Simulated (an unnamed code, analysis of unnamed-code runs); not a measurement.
# C_N in AlN (P6_3mc), charge 0, part 2 of 2

Aim: the structure, spin and electronic states of C_N in AlN (P6_3mc) with charge 0. The model is a cell of 96 host atoms with 1 N taken out and 1 C put in.

unnamed code; plane-wave PAW DFT, PBEsol; relaxation and single points of a defect supercell.

So far: The starting structure; Relaxing the atoms, PBEsol.

### 3. Single point on the relaxed structure

Level of this step: plane-wave PAW DFT, PBEsol; single point of a neutral defect supercell on the structure relaxed with PBEsol (unnamed code).

This run also reports how far each state near the gap is spread, and the spin density at the nuclei.

File q0_M1.point/input.yaml:

```yaml
crystal:
  checkpoint: "../q0_M1.relax_smeared.run"
  host: checkpoint
basis:
  ecutwfc: 420
  xc_grid: 2
hamiltonian:
  xc: pbesol
kpoints:
  mp_grid: { grid: [1, 1, 1] }
magnetization:
  spin_polarized: true
  initial_magnetization: 1
  spin_locking: { lock_magnetization: hard }
scf:
  occupations: { method: fermi_dirac, width: 0.01 }
  max_iter: 80
output:
  forces: true
  eigenvalues: true
  charged_corrections:
    epsilon: [4.5, 4.5, 4.73]
    static_epsilon: [8.21, 8.21, 9.77]
    defect_position: [0.5, 0.666667, 0.4395]
  eigenstates: { localisation: true }
  populations: true
  efg: {}
  band_densities: [{ bands: [v1, v1] }, { bands: [c1, c1] }]
  write_density: true
  write_potential: true
  volumetric_format: npy
checkpoint:
  read: "../q0_M1.relax_smeared.run"
  write: "../q0_M1.point.run"
  compress: false
  write_wavefunctions: false
  write_every: 100000
```

Run with:

```console
$ dft run input.yaml --threads 4 --pin off --max-ram 7536MiB --backend cpu --events-out ev --progress --plain --runs-dir out
```

Numbers of over 12 decimals in the logs are rounded to 6 here.

Log:

```text
[...]
crystal.checkpoint: the structure is that of <dir>, a `relax` run, at its step 14: its result, under pbesol at a charge of 0 e; 96 atoms read, 0 with a starting moment; crystal.structure_sha256 for this input is
[...]
Crystal: 96 atoms, lattice volume = 1004.303 Å³
Basis set: ecut = 420 eV, 19593 PW (Γ), exchange–correlation on 150×150×144 points (8 copies of the dense FFT grid, shifted against one another)
Bands: 288, of which v1, the nominal top of the filled ones, is band 192 counted from 1 (191 counted from 0)
Symmetry: 1 space group operations
[...]
k-points: 1
[...]
Starting moments: Σ|m| = 1 μB on 96 of 96 sites; this step starts from the density that it was given
[...]
SCF iter   1: F=—  HF=-43348.650304 eV  |F-HF|=—  |Δ(HF+E_count)|=         —  Δρ=5.96e-7 (↑5.75e-7 ↓5.96e-7)  dr2=1.24e-8  dr2_m=1.86e-10  M=1.000 μB ∫|m|=1.107 μB  β_m=0.30  ethr=1.02e-11  ⟨swp⟩=4.0  Hψ=1345  notcnv=0
[...]
SCF iter   2: F=-43348.650304 eV  HF=-43348.650304 eV  |F-HF|=1.16e-9  |Δ(HF+E_count)|=   1.14e-9  Δρ=3.94e-7 (↑3.76e-7 ↓3.94e-7)  dr2=5.15e-9  dr2_m=1.03e-10  M=1.000 μB ∫|m|=1.107 μB  ethr=3.23e-12  ⟨swp⟩=5.0  Hψ=2021  notcnv=0
SCF 1 converged in 2 iterations: F = -43348.650304 eV  dr2 = 5.15e-9
[...]
SCF converged after 2 iterations
Magnetization: 1.0000 μB (192.0000 up, 191.0000 down)
Absolute magnetization: 1.1105 μB (∫|ρ↑−ρ↓|, with the PAW one-centre terms)
[...]
Per-site moments (μB) at R_I (Å): [(3.107077269486846e-5, 0.780083), (2.1061998114288936e-5, 0.780170), (-0.00010804, 0.779756), [... 93 left out ...]
Free energy (F): -43348.650304 eV
[...]
Internal energy: -43348.650304 eV  (E = F + TS)
E sigma→0 (E₀):  -43348.650304 eV
Fermi energy:    7.568846 (↑ 9.204026, ↓ 7.568846) eV
[...]
--- Forces (eV/Å), atoms counted from 1 ---
  atom   1  Al     0.00013210     0.00145876    -0.00100111
  atom   2  Al    -0.00005406     0.00021266    -0.00097479
  [... 27 atoms left out ...]
  atom  30  Al    -0.00081344    -0.00127194     0.00260700
  [... 2 atoms left out ...]
  atom  33  N      0.00063268     0.00055967     0.00004641
  [... 39 atoms left out ...]
  atom  73  Al    -0.00139714     0.00064157     0.00012473
  [... 2 atoms left out ...]
  atom  76  Al    -0.00624692    -0.00284326     0.00064796
  atom  77  Al     0.00362871    -0.00324647     0.00208676
  [... 1 atom left out ...]
  atom  79  N      0.00063381     0.00100958    -0.00099936
  atom  80  N     -0.00032536     0.00043582    -0.00107377
  [... 1 atom left out ...]
  atom  82  C      0.00104746     0.00239112    -0.00577715
  [... 2 atoms left out ...]
  atom  85  Al     0.00069465     0.00094661     0.00036907
  [... 5 atoms left out ...]
  atom  91  N     -0.00243397     0.00175895     0.00173387
  [... 5 atoms left out ...]
  max |Σ_I F_I| component: 2.48e-4 eV/Å
--- PAW observables at the nuclei: V_zz in 10²¹ V/m², potentials from the cell's mean, atoms counted from 1 ---
  [... 58 lines on atoms farther from the defect left out ...]
  atom  30  Al V_zz =    +1.648541   η = 0.9408   by run symmetry: allowed
            electrostatic potential = -1231.767808 V   contact ρ = 10040.547484 e/Å³   contact ρ_s (e/Å³): all electrons -0.107641, valence -0.106536
  [... 4 lines on atoms farther from the defect left out ...]
  atom  33  N  V_zz =    +0.644174   η = 0.3122   by run symmetry: allowed
[...]
atom  73  Al V_zz =    +2.568205   η = 0.0126   by run symmetry: allowed
[...]
atom  76  Al V_zz =    -1.640929   η = 0.9965   by run symmetry: allowed
[...]
atom  77  Al V_zz =    +1.645484   η = 0.9560   by run symmetry: allowed
[...]
atom  79  N  V_zz =    +0.675903   η = 0.3190   by run symmetry: allowed
[...]
atom  80  N  V_zz =    +0.651281   η = 0.3132   by run symmetry: allowed
[...]
atom  82  C  V_zz =    +5.250965   η = 0.0021   by run symmetry: allowed
[...]
atom  85  Al V_zz =    +1.170638   η = 0.0108   by run symmetry: allowed
[...]
atom  91  N  V_zz =    +0.566807   η = 0.2714   by run symmetry: allowed
[...]
--- Band table (eV) ---
[...]
--- Löwdin populations: 96 sites ---
  site symbol       q [e]    m [muB]
     0     Al      1.9232    -0.0001
     1     Al      1.9213     0.0001
  [... 27 atoms left out ...]
    29     Al      1.9734    -0.0076
  [... 2 atoms left out ...]
    32      N      5.9945     0.0474
  [... 39 atoms left out ...]
    72     Al      1.9433     0.0574
  [... 2 atoms left out ...]
    75     Al      1.9737    -0.0083
    76     Al      1.9735    -0.0077
  [... 1 atom left out ...]
    78      N      5.9936     0.0497
    79      N      5.9943     0.0479
  [... 1 atom left out ...]
    81      C      5.0271     0.5470
  [... 2 atoms left out ...]
    84     Al      1.9134    -0.0021
  [... 5 atoms left out ...]
    90      N      5.9917     0.0579
  [... 5 atoms left out ...]
  spilling = 0.008102 (of n_electrons = 383.000000)
--- Band densities, each state counted as filled ---
  window                                       electrons  max residual (eV)  cut levels
  bands: [v1, v1]                    1.000000 + 1.000000             1.0e-5           0
  bands: [c1, c1]                    1.000000 + 1.000000             4.7e-6           0
```

Run time: 20 s. Hardware: 4 threads of Arm Neoverse V2, shared host; peak memory 1.8 GiB.

From eigenstates.tsv, first k-point; energies on the run's zero. The participation number counts the atoms that a state is spread over, of 96; bands count from 0.

```
spin  band  energy (eV)  occupation  participation  largest share on  share
down   185        6.465        1.00           42.3               N91   0.05
down   186        6.721        1.00           52.1               N70   0.03
down   187        6.721        1.00           52.2               N96   0.03
down   188        6.942        1.00           51.8               N11   0.03
down   189        7.370        1.00            5.4               C82   0.40
down   190        7.372        1.00            5.4               C82   0.40
down   191        7.760        0.00            5.1               C82   0.42
down   192       11.195        0.00           94.0               N94   0.01
down   193       11.937        0.00           89.3              Al42   0.02
down   194       11.937        0.00           89.3              Al88   0.02
down   195       12.202        0.00           87.6              Al52   0.02
  up   186        6.704        1.00           49.2               C82   0.04
  up   187        6.704        1.00           49.3               C82   0.04
  up   188        6.797        1.00           20.9               C82   0.18
  up   189        7.160        1.00           19.9               C82   0.18
  up   190        7.215        1.00            6.3               C82   0.37
  up   191        7.217        1.00            6.3               C82   0.37
  up   192       11.185        0.00           94.0               N94   0.01
  up   193       11.932        0.00           89.5              Al42   0.02
  up   194       11.932        0.00           89.6              Al88   0.02
  up   195       12.197        0.00           87.9              Al52   0.02
  up   196       12.201        0.00           74.2              Al73   0.02
```

Under PBEsol at the zone centre alone, the highest filled state is spin down, spread over 5 of 96 atoms, and the lowest empty one, 0.39 eV above it, is spin down, spread over 5 of 96 atoms.

Löwdin populations of the atoms near the centre, and their excess over far atoms of the same element, which can also hold differences between inequivalent host sites (the log counts sites from 0):

```
atom  distance from the centre (Å)  electrons  excess
 C82                          0.08      5.027       -
Al73                          1.94      1.943   0.020
Al76                          1.95      1.974   0.050
Al30                          1.95      1.973   0.050
Al77                          1.95      1.973   0.050
Al85                          3.04      1.913  -0.010
 N79                          3.07      5.994  -0.017
 N80                          3.08      5.994  -0.017
```

The largest moments in the atoms' spheres: C82 0.31, N45 0.04, N92 0.04, N91 0.04, N79 0.04, N80 0.04 μB.

Contact couplings A = (2/3) μ0 ge μB gN μN ρs / (2S h), for each element's most abundant magnetic isotope:

```
atom  isotope  distance from the centre (Å)  contact spin density (e/Å³)  A (MHz)
Al73     27Al                          1.94                        0.320     55.4
Al76     27Al                          1.95                       -0.113    -19.5
Al77     27Al                          1.95                       -0.109    -18.8
Al30     27Al                          1.95                       -0.108    -18.6
 C82      13C                          0.08                        0.106     17.7
Al85     27Al                          3.04                       0.0424      7.3
Al88     27Al                          4.76                       0.0325      5.6
Al89     27Al                          4.76                       0.0320      5.5
Al42     27Al                          4.76                       0.0318      5.5
 N45      14N                          3.09                       0.0641      3.1
```

Spin density in the ac plane at fractional y = 0.667, through the centre, with atoms of Al and N and C within 0.45 Å of it.

Ten even steps from '_' (0.00 e/Å³) to '@' (0.39 e/Å³), each cell a mean:
```
____________________________________________________________
____________________________________________________________
____________________________________________________________
____________________________________________________________
____________________________________________________________
____________________________________________________________
________________________________________....________________
______________________________________....__________________
______________________________________....__________________
____________________________________________________________
__________________________..::::..__________________________
__________________________::++%%==..________________________
__________________________..++@@--__________________________
____________________________==%%::__________________________
__________________________::**%%==..________________________
__________________________..--==::..________________________
____________________________......__________________________
____________________________________________________________
______________________________________....__________________
________________________________________..__________________
________________________________________..__________________
____________________________________________________________
____________________________________________________________
____________________________________________________________
```
Columns run along a (10.8 Å), rows up along c (10.0 Å). Atoms in or near the plane, at fractional coordinates: Al at (0.00, 0.25), Al at (0.17, 0.50), N at (0.17, 0.19), N at (0.00, 0.44), Al at (0.00, 0.75), Al at (0.17, 0.00), N at (0.17, 0.69), N at (0.00, 0.94), Al at (0.50, 0.24), Al at (0.67, 0.50), N at (0.67, 0.19), C at (0.50, 0.45), Al at (0.50, 0.74), Al at (0.67, 0.00) and more.

Electrostatic potential energy in the ac plane at fractional y = 0.667, through the centre, with atoms of Al and N and C within 0.45 Å of it. With pseudopotentials it is smooth inside the atoms' cores, unlike the true potential.

Values in eV, 13 rows by 16 columns, each cell a mean:
```
-37  -3  -5  -5   6  11  10 -23 -36  -3  -4  -5   6  11  10 -23
-10   7   6   7  10  11  11  -4 -11   7   6   7  10  11  10  -3
 -4   2   9  10  10  10   6  -4  -4   3   9  10  10  10   6  -5
 -2  -3 -29 -16  10  10   4  -5  -2  -3 -29 -17  10  10   5  -5
  2   5 -21 -10  11  11  10   3   1   6 -20 -10  10  11  10   4
 10   4  -4  -3   7  11  11  10   9   6  -3  -3   6  10  10  10
-17  -3   0  -4   4  11  10 -12 -22  -2  -1  -3   2  10  10  -7
-31   2  -2   0   9  11  11 -16 -26   4  -1  -1   8  11  10 -18
 -3   7  10  10  10  11   9   0  -2   7  10  10  10  11   9   0
 -1  -2  -5   1  10  10   4  -5  -1  -1  -5   1  10  10   4  -4
 -4  -1 -38 -23  10  11   7  -4  -5  -1 -38 -23  10  11   8  -3
  9   8  -4   1  10  11  10   9   8   8  -4   1  10  11  11   9
  5   0  -2  -5   4  10  10   8   5   0  -3  -5   5  10  10   7
```
Columns run along a (10.8 Å; values clipped at the 3rd and 97th percentile), rows up along c (10.0 Å). Atoms in or near the plane, at fractional coordinates: Al at (0.00, 0.25), Al at (0.17, 0.50), N at (0.17, 0.19), N at (0.00, 0.44), Al at (0.00, 0.75), Al at (0.17, 0.00), N at (0.17, 0.69), N at (0.00, 0.94), Al at (0.50, 0.24), Al at (0.67, 0.50), N at (0.67, 0.19), C at (0.50, 0.45), Al at (0.50, 0.74), Al at (0.67, 0.00) and more.

Valence density in the ac plane at fractional y = 0.667, through the centre, with atoms of Al and N and C within 0.45 Å of it. It is the smooth field of the valence electrons, not physical close to the nuclei.

Values in e/Å³, 13 rows by 16 columns, each cell a mean:
```
2.9 0.8 0.1 0.1 0.1 0.1 0.3 2.2 2.9 0.8 0.1 0.1 0.1 0.1 0.3 2.2
1.4 0.4 0.1 0.1 0.1 0.1 0.2 1.1 1.5 0.4 0.1 0.1 0.1 0.1 0.2 1.1
0.2 0.2 0.4 0.3 0.1 0.1 0.1 0.2 0.2 0.2 0.4 0.3 0.1 0.1 0.1 0.2
0.1 0.7 2.5 1.8 0.3 0.1 0.1 0.1 0.1 0.7 2.5 1.8 0.3 0.1 0.1 0.1
0.1 0.5 2.1 1.5 0.2 0.1 0.1 0.1 0.1 0.5 2.0 1.5 0.2 0.1 0.1 0.1
0.2 0.2 0.3 0.3 0.1 0.1 0.1 0.2 0.2 0.2 0.3 0.3 0.1 0.1 0.1 0.2
1.9 0.6 0.1 0.1 0.1 0.1 0.3 1.0 1.2 0.6 0.1 0.1 0.1 0.1 0.2 1.4
2.6 0.7 0.1 0.1 0.1 0.1 0.3 1.1 1.3 0.6 0.2 0.1 0.1 0.1 0.3 1.9
0.5 0.2 0.1 0.1 0.1 0.0 0.1 0.3 0.4 0.2 0.1 0.1 0.1 0.0 0.1 0.4
0.1 0.4 1.2 0.9 0.2 0.1 0.1 0.1 0.1 0.4 1.2 0.9 0.2 0.1 0.1 0.1
0.1 0.8 3.0 2.1 0.3 0.1 0.1 0.1 0.1 0.8 3.0 2.1 0.3 0.1 0.1 0.1
0.1 0.3 0.9 0.7 0.1 0.0 0.1 0.1 0.1 0.3 0.9 0.7 0.1 0.0 0.1 0.1
0.6 0.3 0.1 0.1 0.1 0.1 0.1 0.5 0.6 0.3 0.1 0.1 0.1 0.1 0.1 0.5
```
Columns run along a (10.8 Å), rows up along c (10.0 Å). Atoms in or near the plane, at fractional coordinates: Al at (0.00, 0.25), Al at (0.17, 0.50), N at (0.17, 0.19), N at (0.00, 0.44), Al at (0.00, 0.75), Al at (0.17, 0.00), N at (0.17, 0.69), N at (0.00, 0.94), Al at (0.50, 0.24), Al at (0.67, 0.50), N at (0.67, 0.19), C at (0.50, 0.45), Al at (0.50, 0.74), Al at (0.67, 0.00) and more.

From the caveats of place-levels on the PBEsol run of this state at the zone centre alone, each cut to its opening words:

- charge 0 (1 μB): its only k-point is the zone centre, where a defect's energies can be off by tenths of an eV or more
- charge 0 (1 μB): flagged: stability check not made

### 4. Summary of results

| Quantity | Value |
| --- | --- |
| charge | 0 |
| total moment | 1.00 μB, locked in the input |
| energy gained in the first finished relaxation of this state as set up | 2.85 eV, from the randomly displaced start |
| largest displacement from the ideal sites | 0.09 Å |
| neighbours of C82 | Al 1.93, Al 1.93, Al 1.93, Al 2.03, Al 2.96, N 3.02, N 3.02, N 3.02 Å |
| move of C82 off its site | 0.09 Å |
| highest filled state at the first k-point | spin down, spread over 5 of 96 atoms |
| lowest empty state at the first k-point | 0.39 eV above it, spin down, spread over 5 of 96 atoms |
| largest moment in an atom's sphere | 0.31 μB on C82 |
| largest contact hyperfine coupling | 55 MHz (27Al, Al73) |

What this shows: At charge 0 the cell relaxes by 2.85 eV from its start (a figure that depends in part on that start) in its first finished relaxation; after the last one (PBEsol) atoms stand up to 0.09 Å from the ideal sites; at the first k-point the highest filled state is spread over 5 of 96 atoms and the lowest empty one lies 0.39 eV above it. place-levels (PBEsol) holds charge 0 at 1 μB, and puts (0/−1) at 0.92 eV above the valence top, with a gap of 4.09 eV. The energy fell by 2.851 eV from the randomly displaced start; against the sites as typed, C82 ends farthest off, by 0.09 Å, once the mean shift is taken out. What this leaves open: sampling at the zone centre alone can move energies of charged and open-shell states by tenths of an eV or more in cells of this size; PBEsol makes the gap too small and tends to spread out bound carriers.

[Logs are printed without paths, hosts, clocks, repeated set-up lines and the standing remarks that a program may print on its own settings, such as how far it seeks lower states.]

[Hosts, paths, dates, database ids (printed as entryN), source tags and the programs' standing remarks are cut or masked in the printed files.]

[A defect's name tells the site on which it was built; relaxed atoms can leave that site.]

[For some hosts the program warned that the k-mesh of the response run may be too coarse for force constants and the static dielectric constant; such warnings are not shown here.]
